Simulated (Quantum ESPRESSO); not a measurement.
# GaN: band edges, effective masses and transport, part 4 of 6

Aim: where do the bands of GaN have their extrema, how heavy are electrons and holes, and what Seebeck coefficient follows?

Quantum ESPRESSO 7.5; DFT LDA, scalar-relativistic, plane waves, PseudoDojo stringent norm-conserving pseudopotentials.

So far, gap on the ground-state mesh (eV): step 2 (a first look on a coarse mesh) 0.243; step 3 (relaxation) 0.618. The relaxed cell has a = 4.182 Å (conventional setting).

**5. Band mesh and path**

Transport needs the bands over the whole zone. They are solved at fixed density on 22×22×22 points, with empty bands.

Contents of nscf.in:

```
 &control
  verbosity = 'high'
    calculation='nscf',
    prefix='x',
    outdir='./tmp',
    pseudo_dir='./pseudo',
 /
 &system
  nbnd = 21
    ibrav=0,
    nat=2,
    ntyp=2,
    ecutwfc=114.0,
    occupations='smearing',
    smearing='gaussian',
    degauss=0.002,
 /
 &electrons
  diago_full_acc = .true.
  diago_thr_init = 1.0d-9
    conv_thr=1.0d-12,
    mixing_beta=0.7,
    electron_maxstep=100,
 /
ATOMIC_SPECIES
 Ga     69.7230  Ga.upf
 N      14.0070  N.upf
CELL_PARAMETERS angstrom
     0.000000000    2.090833171    2.090833171
     2.090833171    0.000000000    2.090833171
     2.090833171    2.090833171    0.000000000
ATOMIC_POSITIONS crystal
 Ga     0.000000000   0.000000000   0.000000000
 N      0.500000000   0.500000000   0.500000000
K_POINTS automatic
 22 22 22 0 0 0
```

Launch:

```bash
$ OMP_NUM_THREADS=1 mpirun -n 4 pw.x -nk 4 -in nscf.in > nscf.out
```

Output:

```text
[banner, memory and clock lines left out]
Program PWSCF v.7.5

     Atomic positions and unit cell read from directory:
     ./tmp/x.save/

     Message from routine setup:
     using ibrav=0 with symmetry is DISCOURAGED, use correct ibrav instead

     G-vector sticks info

     bravais-lattice index     =            0
     lattice parameter (alat)  =       5.5877  a.u.
     unit-cell volume          =     123.3629 (a.u.)^3
     number of atoms/cell      =            2
     number of atomic types    =            2
     number of electrons       =        26.00
     number of Kohn-Sham states=           21
     kinetic-energy cutoff     =     114.0000  Ry
     charge density cutoff     =     456.0000  Ry
     Exchange-correlation= SLA  PW   NOGX NOGC
                           (   1   4   0   0   0   0   0)

     celldm(1)=   5.587702  celldm(2)=   0.000000  celldm(3)=   0.000000
     celldm(4)=   0.000000  celldm(5)=   0.000000  celldm(6)=   0.000000

     crystal axes: (cart. coord. in units of alat)
               a(1) = (   0.000000   0.707107   0.707107 )
               a(2) = (   0.707107   0.000000   0.707107 )
               a(3) = (   0.707107   0.707107   0.000000 )

     reciprocal axes: (cart. coord. in units 2 pi/alat)
               b(1) = ( -0.707107  0.707107  0.707107 )
               b(2) = (  0.707107 -0.707107  0.707107 )
               b(3) = (  0.707107  0.707107 -0.707107 )

     PseudoPot. # 1 for Ga read from file:
     ./pseudo/Ga.upf
     Pseudo is Norm-conserving + core correction, Zval = 21.0
     Using radial grid of 1858 points,  6 beta functions with:
                l(1) =   0
                l(2) =   0
                l(3) =   1
                l(4) =   1
                l(5) =   2
                l(6) =   2

     PseudoPot. # 2 for N  read from file:
     ./pseudo/N.upf
     Pseudo is Norm-conserving + core correction, Zval =  5.0
     Using radial grid of 1058 points,  4 beta functions with:
                l(1) =   0
                l(2) =   0
                l(3) =   1
                l(4) =   1

     atomic species   valence    mass     pseudopotential
     Ga               21.00    69.72300     Ga( 1.00)
     N                 5.00    14.00700     N ( 1.00)

     48 Sym. Ops., with inversion, found

   Cartesian axes

     site n.     atom                  positions (alat units)
         1        Ga     tau(   1) = (   0.0000000   0.0000000   0.0000000  )
         2        N      tau(   2) = (   0.7071068   0.7071068   0.7071068  )

   Crystallographic axes

     site n.     atom                  positions (cryst. coord.)
         1        Ga     tau(   1) = (  0.0000000  0.0000000  0.0000000  )
         2        N      tau(   2) = (  0.5000000  0.5000000  0.5000000  )

     number of k points=   328  Gaussian smearing, width (Ry)=  0.0020
                       cart. coord. in units 2pi/alat
        k(    1) = (   0.0000000   0.0000000   0.0000000), wk =   0.0001878
        k(    2) = (   0.0321412   0.0321412  -0.0321412), wk =   0.0015026
        k(    3) = (   0.0642824   0.0642824  -0.0642824), wk =   0.0015026
        k(    4) = (   0.0964237   0.0964237  -0.0964237), wk =   0.0015026
        k(    5) = (   0.1285649   0.1285649  -0.1285649), wk =   0.0015026
        k(    6) = (   0.1607061   0.1607061  -0.1607061), wk =   0.0015026
        [...]

                       cryst. coord.
        k(    1) = (   0.0000000   0.0000000   0.0000000), wk =   0.0001878
        k(    2) = (   0.0000000   0.0000000   0.0454545), wk =   0.0015026
        k(    3) = (   0.0000000   0.0000000   0.0909091), wk =   0.0015026
        k(    4) = (   0.0000000   0.0000000   0.1363636), wk =   0.0015026
        k(    5) = (   0.0000000   0.0000000   0.1818182), wk =   0.0015026
        k(    6) = (  -0.0000000  -0.0000000   0.2272727), wk =   0.0015026
        [...]

     Dense  grid:    20179 G-vectors     FFT dimensions: (  40,  40,  40)

     Dynamical RAM for                 wfc:       0.81 MB

     Dynamical RAM for     wfc (w. buffer):       0.81 MB

     Dynamical RAM for           str. fact:       0.62 MB

     Dynamical RAM for           local pot:       0.00 MB

     Dynamical RAM for          nlocal pot:       1.01 MB

     Dynamical RAM for                qrad:       3.43 MB

     Dynamical RAM for          rho,v,vnew:       2.39 MB

     Dynamical RAM for           G-vectors:       1.31 MB

     Dynamical RAM for          h,s,v(r/c):       0.08 MB

     Dynamical RAM for          <psi|beta>:       0.01 MB

     Dynamical RAM for                 psi:       1.63 MB

     Dynamical RAM for                hpsi:       1.63 MB

     Dynamical RAM for      wfcinit/wfcrot:       1.64 MB

     The potential is recalculated from file :
     ./tmp/x.save/charge-density

     Starting wfcs are   17 randomized atomic wfcs +    4 random wfcs

     Band Structure Calculation
     Davidson diagonalization with overlap

     Computing kpt #:     1  of    82 on this pool

     Computing kpt #:     2  of    82 on this pool

     Computing kpt #:     3  of    82 on this pool

     Computing kpt #:     4  of    82 on this pool

     Computing kpt #:     5  of    82 on this pool

     Computing kpt #:     6  of    82 on this pool

     Computing kpt #:     7  of    82 on this pool

     Computing kpt #:     8  of    82 on this pool

     Computing kpt #:     9  of    82 on this pool

     Computing kpt #:    10  of    82 on this pool

     Computing kpt #:    11  of    82 on this pool

     Computing kpt #:    12  of    82 on this pool

     Computing kpt #:    13  of    82 on this pool

     Computing kpt #:    14  of    82 on this pool

     Computing kpt #:    15  of    82 on this pool

     Computing kpt #:    16  of    82 on this pool

[...]
Computing kpt #:    75  of    82 on this pool

     Computing kpt #:    76  of    82 on this pool

     Computing kpt #:    77  of    82 on this pool

     Computing kpt #:    78  of    82 on this pool

     Computing kpt #:    79  of    82 on this pool

     Computing kpt #:    80  of    82 on this pool

     Computing kpt #:    81  of    82 on this pool

     Computing kpt #:    82  of    82 on this pool

     ethr =  1.00E-09,  avg # of iterations = 24.6

     End of band structure calculation

          k = 0.0000 0.0000 0.0000 (  2637 PWs)   bands (ev):

  -126.0653 -77.2924 -77.2924 -77.2924  -1.5942   1.7171   1.7171   1.7171
     1.8293   1.8293  15.3515  15.3515  15.3515  18.5873  30.7126  30.7126
    30.7126  31.9059  31.9059  31.9059  32.0800

          k = 0.0321 0.0321-0.0321 (  2580 PWs)   bands (ev):

  -126.0653 -77.2925 -77.2924 -77.2924  -1.5517   1.7153   1.7200   1.7200
     1.8257   1.8257  15.0680  15.3567  15.3567  18.8222  29.7617  30.5715
    30.5715  31.8631  31.8631  31.9238  33.1127

          k = 0.0643 0.0643-0.0643 (  2556 PWs)   bands (ev):

  -126.0653 -77.2927 -77.2924 -77.2924  -1.4251   1.7099   1.7266   1.7266
     1.8169   1.8169  14.3831  15.3726  15.3726  19.3571  28.5153  30.0787
    30.0787  31.8257  31.9408  31.9408  34.7681

          k = 0.0964 0.0964-0.0964 (  2556 PWs)   bands (ev):

  -126.0652 -77.2932 -77.2925 -77.2925  -1.2168   1.7015   1.7290   1.7290
     1.8111   1.8111  13.5101  15.3991  15.3991  19.9649  27.4135  29.3261
    29.3261  31.6967  32.2641  32.2641  36.5497

     [... levels at further points cut ...]
          k =-0.7071 0.3214-0.0000 (  2528 PWs)   bands (ev):

  -126.0649 -77.2956 -77.2953 -77.2942   0.3339   1.6859   1.7497   1.7554
     2.0228   4.8520  10.0661  10.6390  11.1348  20.9962  26.0547  26.1141
    26.6188  33.9419  35.4606  43.7318  45.9730

     the Fermi energy is    16.2041 ev
     (compare with:    16.2357 eV, computed in scf)

     XML data file, pseudopotentials, collected wavefunctions
```

Run time: 32 s. Hardware: 4 MPI ranks of Arm Neoverse V1, shared host; peak memory 0.09 GiB; 2.1 min of CPU time.

Numbers from this step:

```
gap on the band mesh : 0.6132 eV
```

**6. Bands along a path**

Eigenvalues along a path through the zone show the dispersion between the points of the mesh.

A path through the symmetry points, for the eye.

bands.in, as its differences from nscf.in of step 5:

```diff
@@ -2,3 +2,3 @@
   verbosity = 'high'
-    calculation='nscf',
+    calculation='bands',
     prefix='x',
@@ -34,3 +34,12 @@
  N      0.500000000   0.500000000   0.500000000
-K_POINTS automatic
- 22 22 22 0 0 0
+K_POINTS crystal
+ 50
+   0.000000000  0.000000000  0.000000000 1
+   0.062500000  0.000000000  0.062500000 1
+   0.125000000  0.000000000  0.125000000 1
+   0.187500000  0.000000000  0.187500000 1
+   0.250000000  0.000000000  0.250000000 1
+   0.312500000  0.000000000  0.312500000 1
+   0.375000000  0.000000000  0.375000000 1
+   0.437500000  0.000000000  0.437500000 1
+      [... 42 more points cut here ...]
```

Launch:

```bash
$ OMP_NUM_THREADS=1 mpirun -n 4 pw.x -nk 4 -in bands.in > bands.out
```

Output:

```text
[banner, memory and clock lines left out]
Program PWSCF v.7.5

     Atomic positions and unit cell read from directory:
     ./tmp/x.save/

     Message from routine setup:
     using ibrav=0 with symmetry is DISCOURAGED, use correct ibrav instead

     G-vector sticks info

     bravais-lattice index     =            0
     lattice parameter (alat)  =       5.5877  a.u.
     unit-cell volume          =     123.3629 (a.u.)^3
     number of atoms/cell      =            2
     number of atomic types    =            2
     number of electrons       =        26.00
     number of Kohn-Sham states=           21
     kinetic-energy cutoff     =     114.0000  Ry
     charge density cutoff     =     456.0000  Ry
     Exchange-correlation= SLA  PW   NOGX NOGC
                           (   1   4   0   0   0   0   0)

     celldm(1)=   5.587702  celldm(2)=   0.000000  celldm(3)=   0.000000
     celldm(4)=   0.000000  celldm(5)=   0.000000  celldm(6)=   0.000000

     crystal axes: (cart. coord. in units of alat)
               a(1) = (   0.000000   0.707107   0.707107 )
               a(2) = (   0.707107   0.000000   0.707107 )
               a(3) = (   0.707107   0.707107   0.000000 )

     reciprocal axes: (cart. coord. in units 2 pi/alat)
               b(1) = ( -0.707107  0.707107  0.707107 )
               b(2) = (  0.707107 -0.707107  0.707107 )
               b(3) = (  0.707107  0.707107 -0.707107 )

     PseudoPot. # 1 for Ga read from file:
     ./pseudo/Ga.upf
     Pseudo is Norm-conserving + core correction, Zval = 21.0
     Using radial grid of 1858 points,  6 beta functions with:
                l(1) =   0
                l(2) =   0
                l(3) =   1
                l(4) =   1
                l(5) =   2
                l(6) =   2

     PseudoPot. # 2 for N  read from file:
     ./pseudo/N.upf
     Pseudo is Norm-conserving + core correction, Zval =  5.0
     Using radial grid of 1058 points,  4 beta functions with:
                l(1) =   0
                l(2) =   0
                l(3) =   1
                l(4) =   1

     atomic species   valence    mass     pseudopotential
     Ga               21.00    69.72300     Ga( 1.00)
     N                 5.00    14.00700     N ( 1.00)

     48 Sym. Ops., with inversion, found

   Cartesian axes

     site n.     atom                  positions (alat units)
         1        Ga     tau(   1) = (   0.0000000   0.0000000   0.0000000  )
         2        N      tau(   2) = (   0.7071068   0.7071068   0.7071068  )

   Crystallographic axes

     site n.     atom                  positions (cryst. coord.)
         1        Ga     tau(   1) = (  0.0000000  0.0000000  0.0000000  )
         2        N      tau(   2) = (  0.5000000  0.5000000  0.5000000  )

     number of k points=    50  Gaussian smearing, width (Ry)=  0.0020
                       cart. coord. in units 2pi/alat
        k(    1) = (   0.0000000   0.0000000   0.0000000), wk =   0.0400000
        k(    2) = (   0.0000000   0.0883883   0.0000000), wk =   0.0400000
        k(    3) = (   0.0000000   0.1767767   0.0000000), wk =   0.0400000
        k(    4) = (  -0.0000000   0.2651650   0.0000000), wk =   0.0400000
        k(    5) = (   0.0000000   0.3535534   0.0000000), wk =   0.0400000
        k(    6) = (   0.0000000   0.4419417  -0.0000000), wk =   0.0400000
        [...]

                       cryst. coord.
        k(    1) = (   0.0000000   0.0000000   0.0000000), wk =   0.0400000
        k(    2) = (   0.0625000   0.0000000   0.0625000), wk =   0.0400000
        k(    3) = (   0.1250000   0.0000000   0.1250000), wk =   0.0400000
        k(    4) = (   0.1875000   0.0000000   0.1875000), wk =   0.0400000
        k(    5) = (   0.2500000   0.0000000   0.2500000), wk =   0.0400000
        k(    6) = (   0.3125000   0.0000000   0.3125000), wk =   0.0400000
        [...]

     Dense  grid:    20179 G-vectors     FFT dimensions: (  40,  40,  40)

     Dynamical RAM for                 wfc:       0.81 MB

     Dynamical RAM for     wfc (w. buffer):       0.81 MB

     Dynamical RAM for           str. fact:       0.62 MB

     Dynamical RAM for           local pot:       0.00 MB

     Dynamical RAM for          nlocal pot:       1.01 MB

     Dynamical RAM for                qrad:       3.43 MB

     Dynamical RAM for          rho,v,vnew:       2.39 MB

     Dynamical RAM for           G-vectors:       1.31 MB

     Dynamical RAM for          h,s,v(r/c):       0.08 MB

     Dynamical RAM for          <psi|beta>:       0.01 MB

     Dynamical RAM for                 psi:       1.63 MB

     Dynamical RAM for                hpsi:       1.63 MB

     Dynamical RAM for      wfcinit/wfcrot:       1.64 MB

     The potential is recalculated from file :
     ./tmp/x.save/charge-density

     Starting wfcs are   17 randomized atomic wfcs +    4 random wfcs

     Band Structure Calculation
     Davidson diagonalization with overlap

     Computing kpt #:     1  of    13 on this pool

     Computing kpt #:     2  of    13 on this pool

     Computing kpt #:     3  of    13 on this pool

     Computing kpt #:     4  of    13 on this pool

     Computing kpt #:     5  of    13 on this pool

     Computing kpt #:     6  of    13 on this pool

     Computing kpt #:     7  of    13 on this pool

     Computing kpt #:     8  of    13 on this pool

     Computing kpt #:     9  of    13 on this pool

     Computing kpt #:    10  of    13 on this pool

     Computing kpt #:    11  of    13 on this pool

     Computing kpt #:    12  of    13 on this pool

     Computing kpt #:    13  of    13 on this pool

     ethr =  1.00E-09,  avg # of iterations = 21.3

     End of band structure calculation

          k = 0.0000 0.0000 0.0000 (  2637 PWs)   bands (ev):

  -126.0653 -77.2924 -77.2924 -77.2924  -1.5942   1.7171   1.7171   1.7171
     1.8293   1.8293  15.3515  15.3515  15.3515  18.5873  30.7126  30.7126
    30.7126  31.9059  31.9059  31.9059  32.0800

          k = 0.0000 0.0884 0.0000 (  2569 PWs)   bands (ev):

  -126.0653 -77.2925 -77.2924 -77.2924  -1.4880   1.7096   1.7261   1.7261
     1.8071   1.8339  14.9029  15.2477  15.2477  19.1456  29.4400  30.1056
    30.1056  30.4432  32.9331  32.9331  33.6233

          k = 0.0000 0.1768 0.0000 (  2557 PWs)   bands (ev):

  -126.0652 -77.2930 -77.2926 -77.2926  -1.1833   1.6880   1.7526   1.7526
     1.7580   1.8468  14.0291  14.9531  14.9531  20.2704  27.8773  27.9210
    29.5282  29.5282  34.7475  34.7475  35.9529

          k =-0.0000 0.2652 0.0000 (  2565 PWs)   bands (ev):

  -126.0652 -77.2937 -77.2929 -77.2929  -0.7349   1.6557   1.7475   1.7953
     1.7953   1.8662  13.1129  14.5162  14.5162  21.1810  25.6783  26.6255
    29.3128  29.3128  36.9480  36.9480  38.3801

     [... levels at further points cut ...]
          k = 0.0000 0.7071 0.0000 (  2498 PWs)   bands (ev):

  -126.0649 -77.2967 -77.2942 -77.2942  -0.0055   1.5168   1.9491   2.0227
     2.0227   5.0710   8.5004  12.7238  12.7238  16.5309  23.7357  27.9986
    30.5962  30.5962  43.6760  43.8029  45.6701

     XML data file, pseudopotentials, collected wavefunctions
```

Elapsed: 5.6 s, on 4 MPI ranks; peak memory 0.09 GiB.

Electronic bands along the path, in eV, zero at the Fermi or highest occupied level of the dense run; v1 is the highest filled band, c1 the lowest empty one:

| point | v3 | v2 | v1 | c1 |
| --- | --- | --- | --- | --- |
| Γ | -0.85 | -0.85 | -0.85 | 2.38 |
| halfway | -4.00 | -2.20 | -2.20 | 4.47 |
| X | -7.70 | -3.48 | -3.48 | 0.33 |
| halfway | -7.44 | -4.64 | -3.22 | 1.37 |
| U | -6.69 | -6.24 | -2.51 | 2.94 |
| jump to K | -6.69 | -6.24 | -2.51 | 2.94 |
| halfway | -5.33 | -2.86 | -0.29 | 6.21 |
| Γ | -0.85 | -0.85 | -0.85 | 2.38 |
| halfway | -5.13 | -0.69 | -0.69 | 4.84 |
| L | -8.81 | -0.47 | -0.47 | 4.55 |
| halfway | -8.03 | -3.47 | -1.97 | 5.62 |
| W | -5.86 | -5.86 | -5.09 | 4.93 |
| halfway | -7.19 | -4.47 | -4.28 | 2.44 |
| X | -7.70 | -3.48 | -3.48 | 0.33 |

The electronic bands as a text plot (rows in eV, shown from -8.3 to 6.3 only):

```
    6.0 |                       +                    +
    5.4 |                   ++   ++                 + ++
    4.8 |    +                              ++++++++    ++++
    4.2 |  ++ ++           +       ++      +                +
    3.6 |                                ++
    3.0 | +     ++        +          +  +
    2.4 |+               +            ++                     +
    1.8 |         +     +                                     +
    1.1 |              +                                       +
    0.5 |          ++++                                         +
   -0.1 |                       ***
   -0.7 |**                   **   ******************
   -1.3 | ***               **     ***  *           **
   -1.9 |  *****           *     **                   *
   -2.5 |       **       **        **    **          * *
   -3.1 |    *    *** ***       *
   -3.7 |     **     **       **           *          * *     ***
   -4.3 |                        **                    * *   **
   -4.9 |       **     **   **              *           * ***
   -5.6 |                       *                        * *
   -6.2 |         *      ***  **             **          ***
   -6.8 |                *****                          *   *
   -7.4 |          ** ***                      *       *     ****
   -8.0 |            *                                *
         Γ           X  U|K            Γ         L        W     X
```

The path shows an indirect gap of 0.62 eV (valence top between K and Γ, conduction bottom at X). The least direct gap is 3.24 eV.

[end of part 4 of 6]

[Launcher and loader lines and one remark on files are left out of these logs.]

[Logs are printed without paths, hosts, clocks, repeated set-up lines and the standing remarks that a program may print on its own settings, such as how far it seeks lower states.]

[Hosts, paths, dates, database ids (printed as entryN), source tags and the programs' standing remarks are cut or masked in the printed files.]
